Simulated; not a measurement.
# H_F in MgF2 (P4_2/mnm), charge +1, part 3 of 3

How does the lattice of MgF2 (P4_2/mnm) respond to H_F at charge +1, and which states lie at the filling edge? The model is a cell of 72 host atoms with 1 F taken out and 1 H put in.

Plane-wave PAW DFT, PBEsol and r2SCAN; relaxation and single points of a defect supercell at fixed charge in a uniform background.

So far. Step 3 (Single point on the relaxed structure): Under PBEsol at the first k-point of a 2×2×2 shifted mesh, the highest filled state is spin up, spread over 3 of 72 atoms, and the lowest empty one, 2.79 eV above it, is spin down, spread over 2 of 72 atoms.

### Step 4. Levels and charges at this geometry, r2SCAN

Level of this step: plane-wave PAW DFT, r2SCAN; single point of a charged defect supercell on the structure relaxed with PBEsol; PAW set soft_1.

r2SCAN on the same structure is run to see how far the result rests on the functional, though not on the errors that semilocal functionals share; the sampling changes too, to one point at (¼, ¼, ¼), so differences hold both changes. This run also reports how far each state near the gap is spread, and the spin density at the nuclei.

The sampling is now one point at (¼, ¼, ¼).

Input file qp1_M1.r2scan/input.yaml:

```yaml
crystal:
  checkpoint: "../qp1_M1.relax.run"
  host: checkpoint
total_charge: 1
basis:
  ecutwfc: 500
  xc_grid: 2
hamiltonian:
  xc: r2scan
  pseudopotentials: { kind: paw, paw: { folder: soft_1 } }
kpoints:
  mp_grid: { grid: [1, 1, 1], shift: [0.25, 0.25, 0.25] }
magnetization:
  spin_polarized: true
  initial_magnetization: 1
  spin_locking: { lock_magnetization: hard }
scf:
  occupations: { method: fermi_dirac, width: 0.01 }
  max_iter: 60
output:
  forces: true
  eigenvalues: true
  charged_corrections:
    epsilon: [2.03, 2.03, 2.06]
    static_epsilon: [5.73, 5.73, 4.84]
    defect_position: [0.401731, 0.598269, 0.5]
  eigenstates: { localisation: true }
  populations: true
  efg: {}
  band_densities: [{ bands: [v1, v1] }, { bands: [c1, c1] }]
  write_density: true
  write_potential: true
  volumetric_format: npy
checkpoint:
  write: "../qp1_M1.r2scan.run"
  compress: false
  write_wavefunctions: false
  write_every: 100000
```

The run is started by

```sh
> dft run input.yaml --threads 4 --pin off --max-ram 7536MiB --backend cpu --events-out ev --progress --plain --runs-dir out
```

Numbers of over 12 decimals in the logs are rounded to 6 here.

The program printed:

```text
[...]
Warning: This run holds its total moment fixed (magnetization.spin_locking.lock_magnetization: hard) and mixes its density by anderson or broyden (scf.mixing.algorithm, typed or taken by auto). [...]
[...]
Crystal: 72 atoms, lattice volume = 791.292 Å³
Basis set: ecut = 500 eV, 20053 PW (Γ), exchange–correlation on 144×144×144 points (8 copies of the dense FFT grid, shifted against one another)
Bands: 357, of which v1, the nominal top of the filled ones, is band 285 counted from 1 (284 counted from 0)
Symmetry: 1 space group operations
[...]
k-points: 1
[...]
Starting moments: Σ|m| = 1 μB on 1 of 72 sites
[...]
--- Löwdin populations: 72 sites ---
  site symbol       q [e]    m [muB]
     0     Mg      8.3148     0.0002
     1     Mg      8.3142     0.0000
  [... 12 atoms left out ...]
    14      F      7.7785     0.0266
  [... 9 atoms left out ...]
    24     Mg      8.3163     0.0092
  [... 1 atom left out ...]
    26      F      7.7926     0.0029
    27      H      1.0239     0.8311
    28      F      7.7826     0.0212
  [... 3 atoms left out ...]
    32      F      7.7926     0.0029
  [... 1 atom left out ...]
    34      F      7.7824     0.0214
  [... 12 atoms left out ...]
    47      F      7.7861     0.0103
  [... 13 atoms left out ...]
    61     Mg      8.3150     0.0079
  [... 5 atoms left out ...]
    67     Mg      8.3150     0.0079
  [... 4 atoms left out ...]
  spilling = 0.003784 (of n_electrons = 569.000000)
--- Band densities, each state counted as filled ---
  window                                       electrons  max residual (eV)  cut levels
  bands: [v1, v1]                    1.000000 + 1.000000             1.0e-4           0
  bands: [c1, c1]                    1.000000 + 1.000000             3.1e-4           0
[key lines of the parts left out:]
SCF converged after 14 iterations
Magnetization: 1.0000 μB (285.0000 up, 284.0000 down)
Free energy (F): -84446.004706 eV
Fermi energy:    3.783822 (↑ 6.012487, ↓ 3.587297) eV
```

Elapsed: 3.5 min, on 4 threads of Arm Neoverse N1, shared host; peak memory 3.7 GiB; 14 min of CPU time.

Under r2SCAN at one point at (¼, ¼, ¼) the largest force component on this structure is 0.08 eV/Å.

Under r2SCAN at one point at (¼, ¼, ¼), the highest filled state is spin up, spread over 4 of 72 atoms, and the lowest empty one, 3.73 eV above it, is spin down, spread over 2 of 72 atoms.

The largest moments in the atoms' spheres: H28 0.69, F15 0.03, F9 0.03, F35 0.03, F29 0.03, F48 0.01 μB.

Contact couplings A = (2/3) μ0 ge μB gN μN ρs / (2S h), for each element's most abundant magnetic isotope:

```
atom  isotope  distance from the centre (Å)  contact spin density (e/Å³)  A (MHz)
 H28       1H                          0.89                         2.05   1358.2
 F15      19F                          2.76                        0.250    155.6
  F9      19F                          2.76                        0.246    153.5
 F35      19F                          2.74                        0.176    109.7
 F29      19F                          2.74                        0.174    108.6
```

Spin density in the ab plane at fractional z = 0.500, through the centre, with atoms of Mg and F and H within 0.45 Å of it.

Values in units of 1e-1 e/Å³, 13 rows by 16 columns, each cell a mean:
```
0.0 0.0 0.0 0.0 0.0 0.0 0.0 0.0 0.0 0.0 0.0 0.0 0.0 0.0 0.0 0.0
0.0 0.0 0.0 0.0 0.0 0.0 0.0 0.0 0.0 0.0 0.0 0.0 0.0 0.0 0.0 0.0
0.0 0.0 0.0 0.0 0.0 0.0 0.0 0.0 0.0 0.0 0.0 0.0 0.0 0.0 0.0 0.0
0.0 0.0 0.0 0.0 0.0 0.1 0.1 0.0 0.0 0.0 0.0 0.0 0.0 0.0 0.0 0.0
0.0 0.0 0.0 0.0 0.4 0.8 0.4 0.1 0.0 0.0 0.0 0.0 0.0 0.0 0.0 0.0
0.0 0.0 0.0 0.2 2.2 6.7 2.1 0.3 0.0 0.0 0.0 0.0 0.0 0.0 0.0 0.0
0.0 0.0 0.0 0.1 1.4 3.9 1.4 0.2 0.0 0.0 0.0 0.0 0.0 0.0 0.0 0.0
0.0 0.2 0.2 0.0 0.1 0.2 0.1 0.0 0.1 0.3 0.1 0.0 0.0 0.0 0.0 0.0
0.0 0.0 0.0 0.0 0.0 0.0 0.0 0.0 0.0 0.0 0.0 0.0 0.0 0.0 0.0 0.0
0.0 0.0 0.0 0.0 0.0 0.0 0.0 0.0 0.0 0.0 0.0 0.0 0.0 0.0 0.0 0.0
0.0 0.0 0.0 0.0 0.0 0.0 0.0 0.0 0.0 0.0 0.0 0.0 0.0 0.0 0.0 0.0
0.0 0.0 0.0 0.0 0.0 0.0 0.0 0.0 0.0 0.0 0.0 0.0 0.0 0.0 0.0 0.0
0.0 0.0 0.0 0.0 0.0 0.0 0.0 0.0 0.0 0.0 0.0 0.0 0.0 0.0 0.0 0.0
```
Columns run along a (9.3 Å), rows up along b (9.3 Å). Atoms in or near the plane, at fractional coordinates: Mg at (0.25, 0.25), F at (0.40, 0.10), F at (0.10, 0.40), Mg at (0.23, 0.77), H at (0.33, 0.54), F at (0.09, 0.91), Mg at (0.75, 0.25), F at (0.90, 0.10), F at (0.59, 0.41), Mg at (0.75, 0.75), F at (0.90, 0.60), F at (0.60, 0.90).

From the caveats of place-levels on the PBEsol run of this state at a 2×2×2 shifted mesh, each cut to its opening words:

- charge +1 (1 μB): its displacements don't fall off away from the defect: farther atoms stand 0.043 Å off the host's places
- charge +1 (1 μB): flagged: stability check not made

### Step 5. What came out

```json
{
 "charge": "+1",
 "total moment": "1.00 μB, locked in the input",
 "energy gained in the first finished relaxation of this state as set up": "1.87 eV, from the randomly displaced start",
 "largest displacement from the ideal sites (PBEsol)": "0.89 Å",
 "neighbours of H28 (PBEsol)": "F 2.28, F 2.28, Mg 2.33, F 2.40, F 2.40, Mg 2.44, Mg 2.44, F 2.46 Å",
 "correction by place-levels, image charge and alignment (PBEsol)": "0.31 eV",
 "move of H28 off its site": "0.89 Å",
 "highest filled state at the first k-point (PBEsol, 2×2×2 shifted mesh)": "spin up, spread over 3 of 72 atoms",
 "lowest empty state at the first k-point (PBEsol, 2×2×2 shifted mesh)": "2.79 eV above it, spin down, spread over 2 of 72 atoms",
 "largest moment in an atom's sphere (PBEsol, 2×2×2 shifted mesh)": "0.65 μB on H28",
 "largest contact hyperfine coupling (PBEsol, 2×2×2 shifted mesh)": "1252 MHz (1H, H28)",
 "highest filled state at the first k-point (r2SCAN, one point at (¼, ¼, ¼))": "spin up, spread over 4 of 72 atoms",
 "lowest empty state at the first k-point (r2SCAN, one point at (¼, ¼, ¼))": "3.73 eV above it, spin down, spread over 2 of 72 atoms",
 "largest moment in an atom's sphere (r2SCAN, one point at (¼, ¼, ¼))": "0.69 μB on H28",
 "largest contact hyperfine coupling (r2SCAN, one point at (¼, ¼, ¼))": "1358 MHz (1H, H28)"
}
```

**Reading.** At charge +1 the cell relaxes by 1.87 eV from its start (a figure that depends in part on that start) in its first finished relaxation; after the last one (PBEsol) atoms stand up to 0.89 Å from the ideal sites; at the first k-point (PBEsol, 2×2×2 shifted mesh) the highest filled state is spread over 3 of 72 atoms and the lowest empty one lies 2.79 eV above it. place-levels (PBEsol) holds charge +1 at 1 μB, and puts (+1/0) at 1.39 eV above the valence top, with a gap of 6.89 eV. The energy fell by 1.866 eV from the randomly displaced start; against the sites as typed, H28 ends farthest off, by 0.89 Å, once the mean shift is taken out. H28 ends 0.89 Å from where it was put, so the defect's name tells the start alone. Against a neutral run at the same places, place-levels reads the difference in charge as narrow (0.83 Å where it is widest against the cell, wide from 1.61 Å); the carrier so read can be that of either run. Keep in mind (PBEsol results): PBEsol makes the gap too small and tends to spread out bound carriers.

[Logs are printed without paths, hosts, clocks, repeated set-up lines and the standing remarks that a program may print on its own settings, such as how far it seeks lower states.]

[Hosts, paths, dates, database ids (printed as entryN), source tags and the programs' standing remarks are cut or masked in the printed files.]

[A defect's name tells the site on which it was built; relaxed atoms can leave that site.]

[For some hosts the program warned that the k-mesh of the response run may be too coarse for force constants and the static dielectric constant; such warnings are not shown here.]
